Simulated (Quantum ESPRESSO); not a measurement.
# Wannier-interpolated electron–phonon scattering in NbC (Fm-3m)

Wanted: λ, Tc and ρ(T) of NbC (Fm-3m) from Quantum ESPRESSO and EPW.

Calculated with Quantum ESPRESSO 7.5; DFT LDA, scalar-relativistic, plane waves, PseudoDojo 0.4.1 norm-conserving pseudopotentials.

**Measured values to reproduce.**

“Superconductivity and Fermi Surface Nesting in the Candidate Dirac Semimetal NbC” (2020, arxiv:2010.14259) reports for NbC, by specific heat, thermal relaxation (single crystal grown from Co flux): Sommerfeld coefficient γ (normal-state coefficient of the superconducting part, from s-wave fit) 3.01 mJ/(mol K²).

“Superconductivity and topological aspects of the rock-salt carbides NbC and TaC” (2020, arxiv:2006.02321) reports for NbC, by magnetic susceptibility, 5 mT (loose commercial powder): superconducting transition temperature (onset of diamagnetic signal) 11.5 K.

Most raw output is cut from this account.

## (1) Set-up

It takes space group Fm-3m (No. 225, cubic). Conventional cell: a = 4.469 Å, b = 4.469 Å, c = 4.469 Å, α = 90.00°, β = 90.00°, γ = 90.00°. Nearest to Nb lie 6 C at 2.23 Å. C has 6 Nb at 2.23 Å nearest. Farther neighbours are not listed.

## (2) Relaxation

The cell is relaxed under the functional used for all that follows.

relax.in reads:

```
 &control
    calculation='vc-relax',
    prefix='x',
    outdir='./tmp',
    pseudo_dir='./pseudo',
    tprnfor=.true.,
    tstress=.true.,
    etot_conv_thr=1.0d-05,
    forc_conv_thr=4.0d-04,
 /
 &system
    ibrav=0,
    nat=2,
    ntyp=2,
    ecutwfc=82.0,
    occupations='smearing',
    smearing='mv',
    degauss=0.02,
 /
 &electrons
    conv_thr=1.0d-11,
 /
 &ions
 /
 &cell
    press_conv_thr=0.4,
 /
ATOMIC_SPECIES
 Nb     92.9064  Nb.upf
 C      12.0110  C.upf
CELL_PARAMETERS angstrom
     0.000000000    2.234550000    2.234550000
     2.234550000    0.000000000    2.234550000
     2.234550000    2.234550000    0.000000000
ATOMIC_POSITIONS crystal
 Nb     0.000000000   0.000000000   0.000000000
 C      0.500000000   0.500000000   0.500000000
K_POINTS automatic
 9 9 9 0 0 0
```

The run is started by

```
$ OMP_NUM_THREADS=1 mpirun -n 8 pw.x -nk 8 -in relax.in > relax.out
```

Run time: 14 s. Hardware: 8 MPI ranks of Arm Neoverse V1, shared host.

This step gave:

- free energy: -1861.9331 eV
- pressure: -0.04700 GPa
- volume per atom: 10.86 Å³/atom

The volume ends at 10.86 Å³ an atom, -2.6 % from the start.

## (3) Ground state

Linear response needs a tightly converged ground state.

scf.in reads:

```
 &control
    calculation='scf',
    prefix='x',
    outdir='./tmp',
    pseudo_dir='./pseudo',
    tprnfor=.true.,
    tstress=.true.,
 /
 &system
    ibrav=0,
    nat=2,
    ntyp=2,
    ecutwfc=82.0,
    occupations='smearing',
    smearing='mv',
    degauss=0.02,
 /
 &electrons
    conv_thr=1.0d-12,
 /
ATOMIC_SPECIES
 Nb     92.9064  Nb.upf
 C      12.0110  C.upf
CELL_PARAMETERS angstrom
     0.000000000    2.214768600    2.214768600
     2.214768600    0.000000000    2.214768600
     2.214768600    2.214768600    0.000000000
ATOMIC_POSITIONS crystal
 Nb     0.000000000   0.000000000   0.000000000
 C      0.500000000   0.500000000   0.500000000
K_POINTS automatic
 9 9 9 0 0 0
```

The run is started by

```
$ OMP_NUM_THREADS=1 mpirun -n 8 pw.x -nk 8 -in scf.in > scf.out
```

Run time: 4 s. Hardware: 8 MPI ranks.

Numbers from this step:

```yaml
fermi_energy: 19.27 eV
```

The Fermi level lies at 19.27 eV and the pressure is -0.047 GPa.

## (4) Phonons on the coarse mesh

ph.x gives the dynamical matrices and the changes of the potential on a coarse q mesh, which EPW interpolates.

ph.in reads:

```
phonons
 &inputph
    prefix='x',
    outdir='./tmp',
    tr2_ph=1.0d-14,
    fildyn='x.dyn',
    fildvscf='dvscf',
    ldisp=.true.,
    nq1=3,
    nq2=3,
    nq3=3,
    alpha_mix(1)=0.5,
    amass(1)=92.9064,
    amass(2)=12.011,
 /
```

The run is started by

```
$ OMP_NUM_THREADS=1 mpirun -n 8 ph.x -nk 8 -in ph.in > ph.out
```

Run time: 6.7 min. Hardware: 8 MPI ranks; 54 min of CPU time.

This step gave:

* lowest frequency off the zone centre: 153.9 cm⁻¹
* largest magnitude of the acoustic modes at the zone centre, before the sum rule: 7.655 cm⁻¹

Frequencies at the irreducible wavevectors:

```tsv
q1	q2	q3	star	mode 1 (cm⁻¹)	mode 2 (cm⁻¹)	mode 3 (cm⁻¹)	mode 4 (cm⁻¹)	mode 5 (cm⁻¹)	mode 6 (cm⁻¹)
0	0	0	1	-7.7	-7.7	-7.7	549.3	549.3	549.3
0	0	0.3333	8	156.6	156.6	244.9	595	595	652.3
0	0.3333	0.3333	6	153.9	187.2	187.2	544.6	544.6	586.9
0	0.3333	-0.3333	12	159.7	201.2	234.9	569.1	608.7	615.2
```

The lowest mode off the zone centre lies at 154 cm⁻¹ and the highest of all solved modes at 652 cm⁻¹, so the solved wavevectors are stable. The acoustic modes at the centre lie within 7.7 cm⁻¹ of zero before the sum rule is imposed.

## (5) Bands for the check

Bands on a path serve later as the test of the Wannier interpolation; inside the frozen window, points that lie on the coarse mesh match by construction, and those between them test it.

bands.in reads:

```
 &control
    calculation='bands',
    prefix='x',
    outdir='./tmp',
    pseudo_dir='./pseudo',
    verbosity='high',
 /
 &system
    ibrav=0,
    nat=2,
    ntyp=2,
    ecutwfc=82.0,
    occupations='smearing',
    smearing='mv',
    degauss=0.02,
    nbnd=41,
 /
 &electrons
    conv_thr=1.0d-10,
 /
ATOMIC_SPECIES
 Nb     92.9064  Nb.upf
 C      12.0110  C.upf
CELL_PARAMETERS angstrom
     0.000000000    2.214768600    2.214768600
     2.214768600    0.000000000    2.214768600
     2.214768600    2.214768600    0.000000000
ATOMIC_POSITIONS crystal
 Nb     0.000000000   0.000000000   0.000000000
 C      0.500000000   0.500000000   0.500000000
K_POINTS crystal
40
 0.37500000 0.37500000 0.75000000 0.02500000
 0.34615385 0.34615385 0.69230769 0.02500000
 0.31730769 0.31730769 0.63461538 0.02500000
 0.28846154 0.28846154 0.57692308 0.02500000
[the list of k-points goes on]
```

The run is started by

```
$ OMP_NUM_THREADS=1 mpirun -n 8 pw.x -nk 8 -in bands.in > bands.out
```

The job ended after 5.8 s (8 MPI ranks; 46 s of CPU time).

## (6) States on the coarse mesh

Wannier functions need the states on a full uniform k mesh, and the couplings need it to be a multiple of the q mesh.

nscf.in reads:

```
 &control
    calculation='nscf',
    prefix='x',
    outdir='./tmp',
    pseudo_dir='./pseudo',
    verbosity='high',
 /
 &system
    ibrav=0,
    nat=2,
    ntyp=2,
    ecutwfc=82.0,
    occupations='smearing',
    smearing='mv',
    degauss=0.02,
    nbnd=41,
 /
 &electrons
    conv_thr=1.0d-11,
 /
ATOMIC_SPECIES
 Nb     92.9064  Nb.upf
 C      12.0110  C.upf
CELL_PARAMETERS angstrom
     0.000000000    2.214768600    2.214768600
     2.214768600    0.000000000    2.214768600
     2.214768600    2.214768600    0.000000000
ATOMIC_POSITIONS crystal
 Nb     0.000000000   0.000000000   0.000000000
 C      0.500000000   0.500000000   0.500000000
K_POINTS crystal
729
 0.00000000 0.00000000 0.00000000 0.00137174
 0.00000000 0.00000000 0.11111111 0.00137174
 0.00000000 0.00000000 0.22222222 0.00137174
 0.00000000 0.00000000 0.33333333 0.00137174
[the list of k-points goes on]
```

The run is started by

```
$ OMP_NUM_THREADS=1 mpirun -n 8 pw.x -nk 8 -in nscf.in > nscf.out
```

Run time: 1.7 min. Hardware: 8 MPI ranks.

## (7) Wannier functions and couplings

Projections Nb s, d and C s, p start 10 Wannier functions; states up to 2.5 eV over the Fermi level are frozen, and the projected functions are kept without the localisation step. Hamiltonian, force constants and couplings go to real space.

epw1.in reads:

```
--
 &inputepw
    prefix='x',
    outdir='./tmp',
    dvscf_dir='./save',
    elph=.true.,
    etf_mem=1,
    nbndsub=10,
    bands_skipped='exclude_bands = 1-4',
    use_ws=.true.,
    vme='wannier',
    asr_typ='crystal',
    nk1=9,
    nk2=9,
    nk3=9,
    nq1=3,
    nq2=3,
    nq3=3,
    amass(1)=92.9064,
    amass(2)=12.011,
    epwwrite=.true.,
    epwread=.false.,
    wannierize=.true.,
    num_iter=0,
    dis_win_max=59.27,
    dis_froz_max=21.768,
    proj(1)='Nb:s;d',
    proj(2)='C:s;p',
    wdata(1)='dis_num_iter = 600',
    wdata(2)='guiding_centres = .true.',
    wdata(3)='num_print_cycles = 50',
    wdata(4)='dis_mix_ratio = 0.7',
    band_plot=.true.,
    filkf='path.dat',
    filqf='path.dat',
    fsthick=100.0,
    efermi_read=.true.,
    fermi_energy=19.268,
 /
```

The run is started by

```
$ OMP_NUM_THREADS=1 mpirun -n 8 epw.x -nk 8 -in epw1.in > epw1.out
```

Run time: 12 min. Hardware: 8 MPI ranks.

This step gave:

| Property | Result |
| --- | --- |
| r.m.s. error of the interpolated bands from 2 eV under to 1 eV over the Fermi level | 7.1 meV |
| largest error in that range | 27.9 meV |
| lowest interpolated frequency on the path | 0 cm⁻¹ |

Electronic bands along the path, in eV, zero at the Fermi level; # counts the bands kept:

```tsv
point	#1	#2	#3	#4	#5	#6	#7	#8
K	-11.35	-5.26	-4.23	-3.57	-0.32	2.59	3.55	5.80
0.46 of the way	-11.23	-5.81	-4.64	-4.11	0.11	2.19	2.35	4.06
Γ	-13.45	-1.38	-1.38	-1.38	-0.23	-0.23	-0.23	0.38
0.45 of the way	-12.19	-4.38	-3.68	-3.68	0.01	0.01	1.05	4.97
L	-9.56	-7.73	-5.27	-5.27	2.22	2.22	3.69	5.94
0.56 of the way	-10.66	-6.33	-4.58	-4.48	1.39	1.65	3.35	6.82
W	-11.24	-4.75	-4.44	-4.44	1.58	1.58	3.39	5.41
halfway	-11.73	-4.49	-4.06	-3.31	-0.35	3.04	3.38	3.89
X	-12.12	-4.34	-3.82	-1.30	-1.30	2.10	3.38	3.38
```

The same for Wannier interpolation:

```tsv
point	#1	#2	#3	#4	#5	#6	#7	#8
K	-11.35	-5.26	-4.23	-3.57	-0.32	2.60	3.59	6.43
Γ	-13.45	-1.38	-1.38	-1.38	-0.23	-0.23	-0.23	0.38
L	-9.55	-7.74	-5.27	-5.27	2.20	2.20	3.74	9.29
W	-11.24	-4.76	-4.44	-4.44	1.58	1.58	3.39	5.49
X	-12.12	-4.34	-3.81	-1.30	-1.30	2.10	3.38	3.38
```

Phonon branches along the path, in cm⁻¹:

```tsv
point	branch 1	branch 2	branch 3	branch 4	branch 5	branch 6
K	170	193	223	560	588	590
0.46 of the way	124	208	216	567	598	631
Γ	0	0	0	549	549	549
0.45 of the way	131	131	205	568	568	604
L	166	166	264	623	623	691
0.56 of the way	162	201	237	588	603	634
W	153	219	219	563	563	616
halfway	165	194	206	550	550	577
X	170	170	185	537	537	539
```

Near the Fermi level the interpolated bands miss those of pw.x by 7 meV r.m.s. and 28 meV at most, each level matched to the nearest interpolated one; the r.m.s. value is under the 60 meV set for going on.

## (8) Coupling and Tc: fine k 16×16×16, q 8×8×8, width 0.15 eV, window 0.61 eV

The couplings are interpolated to a fine mesh near the Fermi level; their sum gives α²F and λ, and the linearised gap equation gives Tc.

a2f-1.in reads:

```
--
 &inputepw
    prefix='x',
    outdir='./tmp',
    dvscf_dir='./save',
    elph=.true.,
    etf_mem=1,
    nbndsub=10,
    bands_skipped='exclude_bands = 1-4',
    use_ws=.true.,
    vme='wannier',
    asr_typ='crystal',
    nk1=9,
    nk2=9,
    nk3=9,
    nq1=3,
    nq2=3,
    nq3=3,
    amass(1)=92.9064,
    amass(2)=12.011,
    epwwrite=.false.,
    epwread=.true.,
    wannierize=.false.,
    nkf1=16,
    nkf2=16,
    nkf3=16,
    nqf1=8,
    nqf2=8,
    nqf3=8,
    mp_mesh_k=.true.,
    ephwrite=.true.,
    eliashberg=.true.,
    liso=.true.,
    limag=.true.,
    tc_linear=.true.,
    tc_linear_solver='lapack',
    fsthick=0.61,
    degaussw=0.15,
    degaussq=0.5,
    nqstep=500,
    muc=0.13,
    wscut=0.3,
    nsiter=500,
    nstemp=7,
    temps=0.5 1.0 2.0 4.0 8.0 16.0 32.0,
 /
```

The run is started by

```
$ OMP_NUM_THREADS=1 mpirun -n 8 epw.x -nk 8 -in a2f-1.in > a2f-1.out
```

Elapsed: 1.7 min, on 8 MPI ranks; 14 min of CPU time.

Numbers from this step:

| Quantity | Value |
| --- | --- |
| coupling constant λ | 1.144 |
| log mean phonon energy ħω_log | 31.54 meV |
| density of states at the Fermi level | 0.3757 states/eV a spin and cell |
| Fermi level on the fine mesh | 19.24 eV |

The a2F has structure finer than the step of the table below, so its rows give means over 5 meV, whole bins alone (the curve runs from 0.188 to 93.7 meV). Peaks (meV: height): 18.3: 1.34, 25.1: 1.10, 31.1: 0.828, 68.8: 1.23, 71.0: 1.48, 75.6: 1.27, 77.8: 0.913.

Table of a2F by phonon energy; means over each step:

phonon energy (meV), a2F and a bar:
```
        5       0.00 
       10       0.00 
       15       0.10 ###
       20       0.72 ######################
       25       0.60 ##################
       30       0.43 #############
       35       0.02 #
       40       0.00 
       45       0.00 
       50       0.00 
       55       0.00 
       60       0.00 
       65       0.04 #
       70       1.00 ##############################
       75       0.94 ############################
       80       0.38 ###########
       85       0.05 ##
       90       0.00
```

λ = 1.14 and ħω_log = 31.5 meV. The eigenvalue passes 1 near 32 K.

## (9) Resistivity: fine k 20×20×20, q 10×10×10, adaptive width, window 0.32 eV

The Boltzmann equation is solved by iteration on a fine mesh; only states within the window around the Fermi level enter.

bte-1.in reads:

```
--
 &inputepw
    prefix='x',
    outdir='./tmp',
    dvscf_dir='./save',
    elph=.true.,
    etf_mem=1,
    nbndsub=10,
    bands_skipped='exclude_bands = 1-4',
    use_ws=.true.,
    vme='wannier',
    asr_typ='crystal',
    nk1=9,
    nk2=9,
    nk3=9,
    nq1=3,
    nq2=3,
    nq3=3,
    amass(1)=92.9064,
    amass(2)=12.011,
    epwwrite=.false.,
    epwread=.true.,
    wannierize=.false.,
    nkf1=20,
    nkf2=20,
    nkf3=20,
    nqf1=10,
    nqf2=10,
    nqf3=10,
    mp_mesh_k=.true.,
    scattering=.true.,
    iterative_bte=.true.,
    epmatkqread=.false.,
    assume_metal=.true.,
    int_mob=.false.,
    carrier=.false.,
    ngaussw=-99,
    mob_maxiter=200,
    broyden_beta=0.7,
    fsthick=0.32,
    degaussw=0.0,
    nstemp=6,
    temps=150 200 273 300 400 500,
    restart=.false.,
    selecqread=.false.,
 /
```

The run is started by

```
$ OMP_NUM_THREADS=1 mpirun -n 8 epw.x -nk 8 -in bte-1.in > bte-1.out
```

Elapsed: 2.7 min, on 8 MPI ranks; 21 min of CPU time.

This step gave:

```
iterations           : 16
resistivity at 300 K : 26.44 μΩ cm
```

Resistivity, by row:

```tsv
T (K)	rho_xx (μΩ cm)	rho_yy	rho_zz	relaxation-time approximation, mean of the axes (μΩ cm)
150	17.57	17.57	17.57	14.66
200	21.12	21.12	21.12	17.46
273	25.08	25.08	25.08	20.65
300	26.44	26.44	26.44	21.77
400	31.65	31.65	31.65	26.09
500	37.23	37.23	37.23	30.75
```

ρ(300 K) = 26.4 μΩ cm; the relaxation-time start gave 21.8. One mesh does not show convergence. The largest adaptive width printed is 0.38 eV, against a window of 0.32 eV outside which no state is counted.

## (10) Coupling and Tc, input with a fault, fine q mesh 14×14×14, fine mesh 14×14×14

A variant of the settings follows.

bad.in reads:

```
--
 &inputepw
    prefix='x',
    outdir='./tmp',
    dvscf_dir='./save',
    elph=.true.,
    etf_mem=1,
    nbndsub=10,
    bands_skipped='exclude_bands = 1-4',
    use_ws=.true.,
    vme='wannier',
    asr_typ='crystal',
    nk1=9,
    nk2=9,
    nk3=9,
    nq1=3,
    nq2=3,
    nq3=3,
    amass(1)=92.9064,
    amass(2)=12.011,
    epwwrite=.false.,
    epwread=.true.,
    wannierize=.false.,
    nkf1=14,
    nkf2=14,
    nkf3=14,
    nqf1=14,
    nqf2=14,
    nqf3=14,
    mp_mesh_k=.true.,
    ephwrite=.true.,
    eliashberg=.true.,
    liso=.true.,
    limag=.true.,
    tc_linear=.true.,
    tc_linear_solver='lapack',
    fsthick=0.4,
    degaussw=0.6,
    degaussq=0.5,
    nqstep=500,
    muc=0.13,
    wscut=0.3,
    nsiter=500,
    nstemp=7,
    temps=0.5 1.0 2.0 4.0 8.0 16.0 32.0,
 /
```

The run is started by

```
$ OMP_NUM_THREADS=1 mpirun -n 8 epw.x -nk 8 -in bad.in > bad.out
```

It took 0.5 s on 8 MPI ranks.

The program refused the input before any cycle.

The program's message: “Error in routine readin (1): degaussw too close to fsthick”

The fault put into the input: a delta width larger than the window.

## (11) Resistivity: fine k 26×26×26, q 13×13×13, adaptive width, window 0.32 eV

At these temperatures only states within a few k_B T of the Fermi level carry current, so the mesh must be dense; it is refined.

bte-2.in reads:

```
--
 &inputepw
    prefix='x',
    outdir='./tmp',
    dvscf_dir='./save',
    elph=.true.,
    etf_mem=1,
    nbndsub=10,
    bands_skipped='exclude_bands = 1-4',
    use_ws=.true.,
    vme='wannier',
    asr_typ='crystal',
    nk1=9,
    nk2=9,
    nk3=9,
    nq1=3,
    nq2=3,
    nq3=3,
    amass(1)=92.9064,
    amass(2)=12.011,
    epwwrite=.false.,
    epwread=.true.,
    wannierize=.false.,
    nkf1=26,
    nkf2=26,
    nkf3=26,
    nqf1=13,
    nqf2=13,
    nqf3=13,
    mp_mesh_k=.true.,
    scattering=.true.,
    iterative_bte=.true.,
    epmatkqread=.false.,
    assume_metal=.true.,
    int_mob=.false.,
    carrier=.false.,
    ngaussw=-99,
    mob_maxiter=200,
    broyden_beta=0.7,
    fsthick=0.32,
    degaussw=0.0,
    nstemp=6,
    temps=150 200 273 300 400 500,
    restart=.false.,
    selecqread=.false.,
 /
```

The run is started by

```
$ OMP_NUM_THREADS=1 mpirun -n 8 epw.x -nk 8 -in bte-2.in > bte-2.out
```

It took 6.6 min on 8 MPI ranks.

Numbers from this step:

```
resistivity at 300 K : 17.12 μΩ cm
```

Resistivity, by row:

```tsv
T (K)	rho_xx (μΩ cm)	rho_yy	rho_zz	relaxation-time approximation, mean of the axes (μΩ cm)
150	10.61	10.61	10.61	8.963
200	12.43	12.43	12.43	10.43
273	15.74	15.74	15.74	13.13
300	17.12	17.12	17.12	14.27
400	22.73	22.73	22.73	18.89
500	28.78	28.78	28.78	23.91
```

ρ(300 K) = 17.1 μΩ cm, against 26.4 before (-35 %); the relaxation-time start gave 14.3. The largest adaptive width printed is 0.30 eV, against a window of 0.32 eV outside which no state is counted.

## (12) Coupling and Tc: fine k 26×26×26, q 13×13×13, width 0.1 eV, window 0.41 eV

The sum is repeated with other meshes, delta width and window to test it.

a2f-2.in reads:

```
--
 &inputepw
    prefix='x',
    outdir='./tmp',
    dvscf_dir='./save',
    elph=.true.,
    etf_mem=1,
    nbndsub=10,
    bands_skipped='exclude_bands = 1-4',
    use_ws=.true.,
    vme='wannier',
    asr_typ='crystal',
    nk1=9,
    nk2=9,
    nk3=9,
    nq1=3,
    nq2=3,
    nq3=3,
    amass(1)=92.9064,
    amass(2)=12.011,
    epwwrite=.false.,
    epwread=.true.,
    wannierize=.false.,
    nkf1=26,
    nkf2=26,
    nkf3=26,
    nqf1=13,
    nqf2=13,
    nqf3=13,
    mp_mesh_k=.true.,
    ephwrite=.true.,
    eliashberg=.true.,
    liso=.true.,
    limag=.true.,
    tc_linear=.true.,
    tc_linear_solver='lapack',
    fsthick=0.41,
    degaussw=0.1,
    degaussq=0.5,
    nqstep=500,
    muc=0.13,
    wscut=0.3,
    nsiter=500,
    nstemp=7,
    temps=0.5 1.0 2.0 4.0 8.0 16.0 32.0,
 /
```

The run is started by

```
$ OMP_NUM_THREADS=1 mpirun -n 8 epw.x -nk 8 -in a2f-2.in > a2f-2.out
```

Run time: 6.8 min. Hardware: 8 MPI ranks; 55 min of CPU time.

Numbers from this step:

| Item | Value |
| --- | --- |
| coupling constant λ | 0.8414 |
| log mean phonon energy ħω_log | 29.33 meV |
| density of states at the Fermi level | 0.4347 states/eV a spin and cell |
| Fermi level on the fine mesh | 19.27 eV |

The a2F has structure finer than the step of the table below, so its rows give means over 5 meV, whole bins alone (the curve runs from 0.188 to 93.4 meV). Peaks (meV: height): 19.7: 0.875, 25.0: 0.868, 29.5: 0.340, 70.8: 0.769, 75.3: 0.745.

The a2F by phonon energy; means over each step:

phonon energy (meV), a2F and a bar:
```
        5      0.000 
       10      0.005 
       15      0.118 ######
       20      0.559 ###########################
       25      0.488 ########################
       30      0.271 #############
       35      0.009 
       40      0.000 
       45      0.000 
       50      0.000 
       55      0.000 
       60      0.000 
       65      0.041 ##
       70      0.573 ############################
       75      0.618 ##############################
       80      0.203 ##########
       85      0.025 #
       90      0.000
```

λ = 0.841 and ħω_log = 29.3 meV, against 1.14 and 31.5 with fine k 16×16×16, q 8×8×8, width 0.15 eV (-26 % in λ). The eigenvalue passes 1 near 17 K.

## (13) Resistivity: fine k 32×32×32, q 16×16×16, adaptive width, window 0.32 eV

bte-3.in reads:

```
--
 &inputepw
    prefix='x',
    outdir='./tmp',
    dvscf_dir='./save',
    elph=.true.,
    etf_mem=1,
    nbndsub=10,
    bands_skipped='exclude_bands = 1-4',
    use_ws=.true.,
    vme='wannier',
    asr_typ='crystal',
    nk1=9,
    nk2=9,
    nk3=9,
    nq1=3,
    nq2=3,
    nq3=3,
    amass(1)=92.9064,
    amass(2)=12.011,
    epwwrite=.false.,
    epwread=.true.,
    wannierize=.false.,
    nkf1=32,
    nkf2=32,
    nkf3=32,
    nqf1=16,
    nqf2=16,
    nqf3=16,
    mp_mesh_k=.true.,
    scattering=.true.,
    iterative_bte=.true.,
    epmatkqread=.false.,
    assume_metal=.true.,
    int_mob=.false.,
    carrier=.false.,
    ngaussw=-99,
    mob_maxiter=200,
    broyden_beta=0.7,
    fsthick=0.32,
    degaussw=0.0,
    nstemp=6,
    temps=150 200 273 300 400 500,
    restart=.false.,
    selecqread=.false.,
 /
```

The run is started by

```
$ OMP_NUM_THREADS=1 mpirun -n 8 epw.x -nk 8 -in bte-3.in > bte-3.out
```

Elapsed: 13 min, on 8 MPI ranks.

This step gave:

| Item | Value |
| --- | --- |
| resistivity at 300 K | 19.13 μΩ cm |

Resistivity, by row:

```tsv
T (K)	rho_xx (μΩ cm)	rho_yy	rho_zz	relaxation-time approximation, mean of the axes (μΩ cm)
150	11.87	11.87	11.87	10.1
200	13.76	13.76	13.76	11.63
273	17.56	17.56	17.56	14.73
300	19.13	19.13	19.13	16.03
400	25.28	25.28	25.28	21.1
500	31.54	31.54	31.54	26.3
```

ρ(300 K) = 19.1 μΩ cm, against 17.1 before (+12 %); the relaxation-time start gave 16.0. The largest adaptive width printed is 0.31 eV, against a window of 0.32 eV outside which no state is counted.

(Continued in part 2 of 2.)

[The logs of pw.x and epw.x are selected lines.]

[Logs are printed without paths, hosts, clocks, repeated set-up lines and the standing remarks that a program may print on its own settings, such as how far it seeks lower states.]

[Hosts, paths, dates, database ids (printed as entryN), source tags and the programs' standing remarks are cut or masked in the printed files.]
